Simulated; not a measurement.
# BeNi (Pm-3m): cost and accuracy of phonon frequencies, part 2 of 3

Which level is worth its cost for the vibrations of BeNi (Pm-3m)?

DFT PBEsol, scalar-relativistic, plane waves, PAW (the session's first sound run).

So far. Step 3 (Tight relaxation): The forces vanish by symmetry and the pressure is -0.002 GPa, within the tolerances set. The cell now holds 8.62 Å³/atom.

### Step 4. Phonons at this level, cutoff 420 eV, level PBEsol, PAW

Phonons at the base level, against which the other rungs are read.

Contents of input.yaml:

```yaml
crystal:
  lattice:
    - [2.5831122715, 0.0, 0.0]
    - [0.0, 2.5831122715, 0.0]
    - [0.0, 0.0, 2.5831122715]
  atoms:
    - { symbol: Be, position: [0.0, 0.0, 0.0] }
    - { symbol: Ni, position: [0.5, 0.5, 0.5] }
kpoints:
  mp_grid: { grid: [16, 16, 16] }
hamiltonian:
  xc: pbesol
scf:
  occupations: { method: methfessel_paxton, width: 0.15 }
output:
  eigenvalues: true
phonons:
  method: dfpt
  qmesh: [2, 2, 2]
  temperatures: { t_max: 1000, t_step: 50 }
  qpath:
    path:
      - [[0.0, 0.0, 0.0], [0.0, 0.5, 0.0], [0.5, 0.5, 0.0], [0.0, 0.0, 0.0], [0.5, 0.5, 0.5], [0.0, 0.5, 0.0]]
      - [[0.5, 0.5, 0.5], [0.5, 0.5, 0.0]]
    npoints: 10
```

Run with:

```sh
dft run input.yaml --threads 4 --pin off --max-ram 7168MiB --backend cpu --events-out ev --progress --plain --runs-dir out
```

Numbers of over 12 decimals in the logs are rounded to 6 here.

What it wrote:

```text
[...]
Crystal: 2 atoms, lattice volume = 17.236 Å³
Basis set: ecut = 420 eV, 341 PW (Γ), exchange–correlation on 36×36×36 points (8 copies of the dense FFT grid, shifted against one another)
Bands: 14, of which v1, the nominal top of the filled ones, is band 10 counted from 1 (9 counted from 0)
Symmetry: 48 space group operations
k-points: 165 of 4096
[...]
SCF iter   1: F=—  HF=-5896.307658 eV  |F-HF|=—  |Δ(HF+E_count)|=         —  Δρ=1.81e-2  dr2=2.96e-2  ethr=1.77e-3  ⟨swp⟩=5.0  Hψ=11716  notcnv=0
[...]
SCF iter   7: F=-5896.302796 eV  HF=-5896.302796 eV  |F-HF|=9.09e-13  |Δ(HF+E_count)|=  1.27e-11  S|Δr|=    0.00e0  Δρ=3.97e-8  dr2=1.81e-13  ethr=1.00e-12  ⟨swp⟩=5.8  Hψ=9948  notcnv=0
SCF 1 converged in 7 iterations: F = -5896.302796 eV  dr2 = 1.81e-13
[...]
SCF iter   1: F=—  HF=-5896.302792 eV  |F-HF|=—  |Δ(HF+E_count)|=         —  Δρ=4.51e-7  dr2=1.73e-11  ethr=4.51e-8  ⟨swp⟩=3.0  Hψ=18412  notcnv=0
eigensolver tolerance schedule: the retry pair's looser diagonalisation over-reported the residual by 521097.37 of it (diagonalisation noise at an unbounded share of the residual, at the tolerance the schedule requests for it); recorded, not acted on — ethr = c·dr2/N_el stays at c = 1.0e-1
[...]
SCF iter   2: F=—  HF=-5896.302796 eV  |F-HF|=—  |Δ(HF+E_count)|=   3.91e-6  S|Δr|=    0.00e0  Δρ=3.91e-7  dr2=1.26e-11  ethr=1.00e-12  ⟨swp⟩=2.9  Hψ=4677  notcnv=0
SCF iter   3: F=-5896.302796 eV  HF=-5896.302796 eV  |F-HF|=5.46e-12  |Δ(HF+E_count)|=  3.64e-12  S|Δr|=    0.00e0  Δρ=1.96e-7  dr2=3.01e-12  ethr=1.00e-12  ⟨swp⟩=3.4  Hψ=6801  notcnv=0
SCF 2 converged in 3 iterations: F = -5896.302796 eV  dr2 = 3.01e-12
phonons: the bands overlap, so this run is a metal and interpolates without the dipole-dipole term. If the crystal is really an insulator or semiconductor, its LO-TO splitting is missing
NSCF: frozen V_eff on 165 k-points
[...]
DFPT response loops at q = (0, 0, 0) (fractional): preconditioner auto → Kerker (q_TF=auto, 2.797 Å⁻¹) (partly filled bands, converged f_vac=0.000); β = 1.00, the filter's whole step (`scf.mixing.beta` (0.50) is not read by the response loops under this deck's `scf.mixing.preconditioner`; to damp them name `kerker` or `kerker_dos`, under which they read `scf.mixing.beta`, and type it under 1.00, their step now; both keys bind the ground state too); Broyden in place of MSR1
[...]
SCF converged after 7 iterations
[...]
Free energy (F): -5896.302796 eV
[...]
Internal energy: -5896.302547 eV  (E = F + TS)
E sigma→0 (E₀):  -5896.302734 eV
Entropy (-TS):   -0.000249 eV (-0.125 meV/atom)
Fermi energy:    15.281551 eV
[...]
--- Band table (eV; the first three rows and the last of 165) ---
  k-point 0: bands = [... 6 lower, 11.5691, 13.9402, 13.9402, 13.9402, 22.2449, 22.2449, 22.2449, 29.5874]
  k-point 1: bands = [... 6 lower, 11.5851, 13.8912, 13.8912, 13.9435, 21.7406, 22.3728, 22.3728, 29.6050]
  k-point 2: bands = [... 6 lower, 11.6309, 13.7567, 13.7567, 13.9529, 20.5692, 22.7445, 22.7445, 29.6574]
  k-point 164: bands = [... 6 lower, 10.5208, 14.5711, 14.5711, 20.9467, 20.9467, 20.9467, 21.4455, 21.4455]
--- Phonons (Γ-DFPT): 2 representative perturbations + reference (Σ response iterations 7) ---
  ASR residual: 2.920e-5 → 0.000e0 eV/Å²; symmetrization residual: 9.027e-7 eV/Å²
  ASR residual per site (eV/Å²): 2.06e-5 2.92e-5
  Γ frequencies (cm⁻¹): 0.00 0.00 0.00 499.04 499.04 499.04
--- Phonons (arbitrary-q DFPT): 4 irreducible q on the 2×2×2 mesh ---
  q = [0.0000, 0.0000, 0.0000] (star 1, of the zone-centre solve; hermiticity 2.52e-7, symmetrization 1.55e-12): -0.00 -0.00 0.00 499.04 499.04 499.04
  q = [0.0000, 0.0000, -0.5000] (star 3, 4 solved perturbations in 2268 linear systems a pass and spin channel, the states on 729 of 4096 k-point pairs; hermiticity 4.76e-14, symmetrization 2.40e-13): 196.99 196.99 273.74 506.38 506.38 526.61
[...]
q = [-0.5000, -0.5000, -0.5000] (star 1, 2 solved perturbations on 405 of 4096 k-point pairs; hermiticity 1.38e-13, symmetrization 4.11e-13): 251.55 251.55 251.55 507.11 507.11 507.11
  sum rule: each row above includes the acoustic sum rule's correction from the zone centre's row sums; it moved no ω² by more than (0.79 cm⁻¹)²
  mesh force constants: q→R imaginary residual 1.86e-17; ASR residual 2.920e-5 → 0.000e0 eV/Å²; symmetrization residual 1.243e-14 eV/Å²
  interpolated dispersion: 62 rows × 6 modes
  density of states and harmonic sums: on the 24×24×24 q-mesh, interpolated from the force constants of a 2×2×2 supercell (no non-analytic term)
  largest difference from the sums on the solved wave vectors: F 5.68e-2 eV, S 8.91e-5 and C_V 3.23e-5 eV/K
  zero-point energy: 0.130692 eV/cell   skipped modes (ω ≤ 0): 3   left out of the sums: 3.62e-5 of the cell's modes: C_V's classical limit lies that fraction below 3 k_B per atom; for a crystal, a wire or a layer, F and S can be off by more, and a phonons.interpolated_qmesh denser along its periods is the remedy for the sampling
```

Run time: 17 s. Hardware: 4 threads of AMD EPYC 9R45, shared host; peak memory 0.85 GiB.

Numbers from this step:

```
sum-rule residual before enforcement                       : 2.92e-5 eV/Å²
lowest frequency on the path                               : 0 cm⁻¹
point group                                                : m-3m
highest frequency on the path or at a solved wavevector    : 526.6 cm⁻¹
mean frequency                                             : 351.4 cm⁻¹
highest optical mode at the zone centre (no LO-TO term)    : 499.0 cm⁻¹
lowest optical zone-centre mode                            : 499.0 cm⁻¹
lowest mode on the q mesh (acoustic modes at Γ apart)      : 179.3 cm⁻¹
edges of the widest gap between branches, on path and mesh : 273.7, 480.8 cm⁻¹
```

Patterns of degenerate modes are one choice out of their space. Modes at Γ, with each element's share of the kinetic energy:

```
mode  frequency (cm⁻¹)  symmetry  Be %  Ni %
   1               0.0  acoustic    13    87
   2               0.0  acoustic    13    87
   3               0.0  acoustic    13    87
   4             499.0       T1u    87    13
   5             499.0       T1u    87    13
   6             499.0       T1u    87    13
```

Displacements in mode 4 (499.0 cm⁻¹), the largest set to 1:
```
Be1  0.00 -0.02  1.00
Ni2  0.00  0.00 -0.15
```

Interpolated from a 2×2×2 q mesh, rough between the solved points. The phonon branches at the labelled points (cm⁻¹):

```
    point  branch 1  branch 2  branch 3  branch 4  branch 5  branch 6
        Γ         0         0         0       499       499       499
  halfway       140       140       192       503       503       514
        X       197       197       274       506       506       527
  halfway       196       204       232       494       503       510
        M       179       179       211       481       500       500
  halfway       148       174       235       489       498       522
        Γ         0         0         0       499       499       499
  halfway       193       193       224       494       507       507
        R       252       252       252       507       507       507
  halfway       192       228       235       488       506       508
        X       197       197       274       506       506       527
jump to R       252       252       252       507       507       507
  halfway       221       221       232       494       502       502
        M       179       179       211       481       500       500
```

The phonon branches as a text plot (rows in cm⁻¹):

```
    516 |  **********    ********   *****  *****************
    494 |*****    ***************************    ********  ******
    472 |              **                                       *
    450 |
    428 |
    406 |
    384 |
    362 |
    340 |
    318 |
    296 |
    274 |      ***                                      **
    252 |     *   **                        ********  **  **
    230 |    *            ****         **  **    *****     ****
    208 |         *********   *      **  ***       *  ***     ***
    187 |   * ****  ****** **           *           ******     **
    165 |    *            **** *       *
    143 |   *                **     *
    121 |  *                  ***    **
     99 |  *                   *    *
     77 | *                     *  *
     55 | *                      * *
     33 |*                       *
     11 |                         *
         Γ      X      M          Γ            R        X|R     M
```

Acoustic zeros apart, the lowest mode solved is real, 179 cm⁻¹.

### Step 5. Relaxation at the next level, cutoff 420 eV, level LDA, PAW

LDA is the simplest rung. It overbinds, so a smaller cell is to be expected. The cell is relaxed at this level first, starting from the base cell; the level goes from PBEsol, PAW to LDA, PAW.

This step: DFT LDA, scalar-relativistic, plane waves, PAW.

input.yaml, the sections that differ from step 4:

```yaml
hamiltonian:
  xc: lda
output:
  forces: true
  stress: true
  eigenvalues: true
relax:
  adjacent_minimum: "off"
  f_tol: 0.001
  max_steps: 60
  cell: { stress_tol: 0.01 }
# crystal, kpoints, scf: as in step 4
# phonons: removed
```

What it wrote:

```text
[...]
Crystal: 2 atoms, lattice volume = 17.236 Å³
Basis set: ecut = 420 eV, 341 PW (Γ)
Bands: 14, of which v1, the nominal top of the filled ones, is band 10 counted from 1 (9 counted from 0)
Symmetry: 48 space group operations
[...]
k-points: 165 of 4096
[...]
k-point 164: bands = [... 6 lower, 10.7328, 14.9493, 14.9493, 21.5200, 21.5200, 21.5200, 22.0217, 22.0217]
--- Relaxed structure (5 steps of the walk, 5 accepted, 2 SCFs on fresh bases) ---
[...]
cell:  # Å, volume = 16.6677 Å³
    - [2.554420, 0, 0]
    - [0, 2.554420, 0]
    - [0, 0, 2.554420]
  atoms:
    - { symbol: Be, position: [0, 0, 0] }
    - { symbol: Ni, position: [0.5, 0.5, 0.5] }
[key lines of the parts left out:]
SCF converged after 4 iterations
Free energy (F): -5862.633480 eV
Fermi energy:    15.697706 eV
P = ⅓ Tr σ = -0.0001 GPa (-0.001 kbar)
```

Run time: 2.4 s. Hardware: 4 threads; peak memory 0.42 GiB.

The steps of the relaxation:

```
step  energy less that of the first step (eV)  largest force component (eV/Å)  pressure (GPa)  volume (Å³)
   1                                   0.0000                          0.0000           -6.68        17.24
   2                                  -0.0089                          0.0000           -3.63        16.96
   3                                  -0.0125                          0.0000            0.21        16.65
   4                                  -0.0125                          0.0000           -0.01        16.67
  5*                                  -0.0122                          0.0000           -0.02        16.67
   6                                  -0.0122                          0.0000            0.00        16.67
  7*                                  -0.0122                          0.0000            0.00        16.67
```

Relaxation steps marked * repeat the geometry before them on a plane-wave basis chosen anew for their cell, so energy and pressure can jump there.

Forces are held to the 48 operations that the run works with; a distortion that breaks them can't arise in this run.

```
conventional cell, symmetrised  before  after  change
                         a (Å)   2.583  2.554  -1.1 %
                         b (Å)   2.583  2.554  -1.1 %
                         c (Å)   2.583  2.554  -1.1 %
              volume (Å³/atom)    8.62   8.33  -3.3 %
```

The relaxed structure:

```
Be Ni
1.0
     2.55442    0.00000    0.00000
     0.00000    2.55442    0.00000
     0.00000    0.00000    2.55442
Be Ni
1 1
Direct
  0.00000 0.00000 0.00000
  0.50000 0.50000 0.50000
```

Numbers from this step:

| Property | Result |
| --- | --- |
| pressure | -9.43e-5 GPa |
| volume per atom | 8.334 Å³ |

The volume is 8.33 Å³/atom, -3.3 % against the base level.

### Step 6. Phonons at this level, cutoff 420 eV, level LDA, PAW

Phonons at this level's own cell.

Contents of input.yaml:

```yaml
crystal:
  lattice:
    - [2.5544196632, 0.0, 0.0]
    - [0.0, 2.5544196632, 0.0]
    - [0.0, 0.0, 2.5544196632]
  atoms:
    - { symbol: Be, position: [0.0, 0.0, 0.0] }
    - { symbol: Ni, position: [0.5, 0.5, 0.5] }
kpoints:
  mp_grid: { grid: [16, 16, 16] }
hamiltonian:
  xc: lda
scf:
  occupations: { method: methfessel_paxton, width: 0.15 }
output:
  eigenvalues: true
phonons:
  method: dfpt
  qmesh: [2, 2, 2]
  temperatures: { t_max: 1000, t_step: 50 }
  qpath:
    path:
      - [[0.0, 0.0, 0.0], [0.0, 0.5, 0.0], [0.5, 0.5, 0.0], [0.0, 0.0, 0.0], [0.5, 0.5, 0.5], [0.0, 0.5, 0.0]]
      - [[0.5, 0.5, 0.5], [0.5, 0.5, 0.0]]
    npoints: 10
```

What it wrote:

```text
[...]
Crystal: 2 atoms, lattice volume = 16.668 Å³
Basis set: ecut = 420 eV, 341 PW (Γ), exchange–correlation on 36×36×36 points (8 copies of the dense FFT grid, shifted against one another)
Bands: 14, of which v1, the nominal top of the filled ones, is band 10 counted from 1 (9 counted from 0)
Symmetry: 48 space group operations
k-points: 165 of 4096
[...]
k-point 164: bands = [... 6 lower, 10.7328, 14.9493, 14.9493, 21.5200, 21.5200, 21.5200, 22.0217, 22.0217]
[...]
ASR residual: 1.589e-4 → 0.000e0 eV/Å²; symmetrization residual: 9.488e-7 eV/Å²
  ASR residual per site (eV/Å²): 1.70e-8 1.59e-4
  Γ frequencies (cm⁻¹): 0.00 0.00 0.00 507.95 507.95 507.95
--- Phonons (arbitrary-q DFPT): 4 irreducible q on the 2×2×2 mesh ---
[...]
interpolated dispersion: 62 rows × 6 modes
[...]
[key lines of the parts left out:]
SCF converged after 7 iterations
Free energy (F): -5862.633482 eV
Fermi energy:    15.697707 eV
```

Wall time 16 s (4 threads); peak memory 0.83 GiB; 57 s of CPU time.

The highest optical mode at the zone centre (no LO-TO term) is 507.9 cm⁻¹, +8.9 cm⁻¹ against the base run, at a volume -3.3 % from the base. Acoustic zeros apart, the lowest mode solved is real, 184 cm⁻¹.

### Step 7. Relaxation at the next level, cutoff 1333.36 eV, level PBEsol, PseudoDojo NC

Norm-conserving potentials of the PseudoDojo family are used (some regenerated from its inputs), which need a higher cutoff. With all else kept, this tests the treatment of the core. The cell is relaxed at this level first, starting from the base cell; the level goes from PBEsol, PAW to PBEsol, PseudoDojo NC, with a cutoff of 1333 eV.

This step: DFT PBEsol, scalar-relativistic, plane waves, PseudoDojo norm-conserving pseudopotentials.

Contents of input.yaml:

```yaml
crystal:
  lattice:
    - [2.5831122715, 0.0, 0.0]
    - [0.0, 2.5831122715, 0.0]
    - [0.0, 0.0, 2.5831122715]
  atoms:
    - { symbol: Be, position: [0.0, 0.0, 0.0] }
    - { symbol: Ni, position: [0.5, 0.5, 0.5] }
kpoints:
  mp_grid: { grid: [16, 16, 16] }
hamiltonian:
  xc: pbesol
  pseudopotentials: { kind: nc, accuracy: standard }
scf:
  occupations: { method: methfessel_paxton, width: 0.15 }
output:
  forces: true
  stress: true
  eigenvalues: true
relax:
  adjacent_minimum: "off"
  f_tol: 0.001
  max_steps: 60
  cell: { stress_tol: 0.01 }
```

What it wrote:

```text
[...]
Crystal: 2 atoms, lattice volume = 17.236 Å³
Basis set: ecut = 1333.357926 eV, 1935 PW (Γ), exchange–correlation on 64×64×64 points (8 copies of the dense FFT grid, shifted against one another)
Bands: 15, of which v1, the nominal top of the filled ones, is band 11 counted from 1 (10 counted from 0)
Symmetry: 48 space group operations
[...]
k-points: 165 of 4096
[...]
k-point 164: bands = [... 7 lower, 11.0751, 15.0914, 15.0914, 21.4759, 21.4759, 21.4759, 21.9865, 21.9865]
--- Relaxed structure (3 steps of the walk, 3 accepted, 1 SCFs on fresh bases) ---
[...]
cell:  # Å, volume = 17.2608 Å³
    - [2.584364, 0.0, 0.0]
    - [0.0, 2.584364, 0]
    - [0.0, 0, 2.584364]
  atoms:
    - { symbol: Be, position: [0, 0, 0] }
    - { symbol: Ni, position: [0.500000, 0.500000, 0.500000] }
[key lines of the parts left out:]
SCF converged after 6 iterations
Free energy (F): -4940.769816 eV
Fermi energy:    15.808938 eV
P = ⅓ Tr σ = 0.0003 GPa (0.003 kbar)
```

The job ended after 4.4 s (4 threads; peak memory 0.52 GiB).

Little changed from the start: no atom moved by 0.005 Å and no cell edge by 0.1 %.

The volume is 8.63 Å³/atom, +0.1 % against the base level.

### Step 8. Phonons at this level, cutoff 1333.36 eV, level PBEsol, PseudoDojo NC

Phonons at this level's own cell.

input.yaml, the sections that differ from step 7:

```yaml
crystal:
  lattice:
    - [2.5843642513, 0.0, 0.0]
    - [0.0, 2.5843642513, 0.0]
    - [0.0, 0.0, 2.5843642513]
  atoms:
    - { symbol: Be, position: [0.0, 0.0, 0.0] }
    - { symbol: Ni, position: [0.5, 0.5, 0.5] }
output:
  eigenvalues: true
phonons:
  method: dfpt
  qmesh: [2, 2, 2]
  temperatures: { t_max: 1000, t_step: 50 }
  qpath:
    path:
      - [[0.0, 0.0, 0.0], [0.0, 0.5, 0.0], [0.5, 0.5, 0.0], [0.0, 0.0, 0.0], [0.5, 0.5, 0.5], [0.0, 0.5, 0.0]]
      - [[0.5, 0.5, 0.5], [0.5, 0.5, 0.0]]
    npoints: 10
# kpoints, hamiltonian, scf: as in step 7
# relax: removed
```

What it wrote:

```text
[...]
Crystal: 2 atoms, lattice volume = 17.261 Å³
Basis set: ecut = 1333.357926 eV, 1935 PW (Γ), exchange–correlation on 64×64×64 points (8 copies of the dense FFT grid, shifted against one another)
Bands: 15, of which v1, the nominal top of the filled ones, is band 11 counted from 1 (10 counted from 0)
Symmetry: 48 space group operations
k-points: 165 of 4096
[...]
k-point 164: bands = [... 7 lower, 11.0751, 15.0914, 15.0914, 21.4759, 21.4759, 21.4759, 21.9865, 21.9865]
[...]
ASR residual: 6.943e-4 → 0.000e0 eV/Å²; symmetrization residual: 7.006e-7 eV/Å²
  ASR residual per site (eV/Å²): 3.51e-6 6.94e-4
  Γ frequencies (cm⁻¹): 0.00 0.00 0.00 498.74 498.74 498.74
--- Phonons (arbitrary-q DFPT): 4 irreducible q on the 2×2×2 mesh ---
[...]
interpolated dispersion: 62 rows × 6 modes
[...]
[key lines of the parts left out:]
SCF converged after 8 iterations
Free energy (F): -4940.769816 eV
Fermi energy:    15.808938 eV
```

It took 43 s on 4 threads; peak memory 2.2 GiB.

Patterns of degenerate modes are one choice out of their space. The modes at Γ (shares of kinetic energy by element, %):

```
mode  frequency (cm⁻¹)  symmetry  Be %  Ni %
   1               0.0  acoustic    13    87
   2               0.0  acoustic    13    87
   3               0.0  acoustic    13    87
   4             498.7       T1u    87    13
   5             498.7       T1u    87    13
   6             498.7       T1u    87    13
```

The highest optical mode at the zone centre (no LO-TO term) is 498.7 cm⁻¹, -0.3 cm⁻¹ against the base run, at a volume +0.1 % from the base. Acoustic zeros apart, the lowest mode solved is real, 178 cm⁻¹.

(Continued in part 3 of 3.)

[Logs are printed without paths, hosts, clocks, repeated set-up lines and the standing remarks that a program may print on its own settings, such as how far it seeks lower states.]

[Hosts, paths, dates, database ids (printed as entryN), source tags and the programs' standing remarks are cut or masked in the printed files.]
